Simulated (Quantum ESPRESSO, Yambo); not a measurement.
Planning a run of Yambo 5.3.0 on SiC (F-43m). The input:

```
HF_and_locXC
gw0
dyson
ppa
em1d
rim_cut
RandQpts= 1000000
RandGvec= 1 RL
EXXRLvcs= 74 Ry
VXCRLvcs= 296 Ry
Chimod= "HARTREE"
% BndsRnXp
 1 | 90 |
%
NGsBlkXp= 15.5 Ry
% LongDrXp
 1 | 1 | 1 |
%
% GbndRnge
 1 | 90 |
%
DysSolver= "n"
ExtendOut
PPAPntXp= 27.21138 eV
% QPkrange
 1 | 8 | 1 | 8 |
%
GfnQPdb= "E < ./gw2_fix/ndb.QP"
```

```sh
OMP_NUM_THREADS=1 mpirun -n 4 yambo -F gw3.in -J gw3,gw1_W -C gw3 > gw3.log
```

The stored states that it reads are on a 4×4×4 mesh. It takes space group F-43m (No. 216, cubic). The conventional cell has a = 4.358 Å, b = 4.358 Å, c = 4.358 Å, α = 90.00°, β = 90.00°, γ = 90.00°. Nearest to Si lie 4 C at 1.89 Å. Nearest to C lie 4 Si at 1.89 Å. Farther neighbours are not listed.

How long will it take on 4 MPI ranks of Arm Neoverse V2, shared host, and how much memory?

It took 92 s; on shared hardware allow 46 s to 3.1 min. Peak host memory was 1.1 GiB.

The screening grows as filled bands × empty bands × pairs of k points, times the square of the screening basis for the matrix.

[Paths, hosts, dates, memory and timing lines, banners, echoed tables and standing remarks are left out of the program output.]

[Logs are printed without paths, hosts, clocks, repeated set-up lines and the standing remarks that a program may print on its own settings, such as how far it seeks lower states.]

[Runs of the session that timed out or met a known fault of the program may be left out.]

[Hosts, paths, dates, database ids (printed as entryN), source tags and the programs' standing remarks are cut or masked in the printed files.]

[This study's Quantum ESPRESSO runs used version 7.5.]
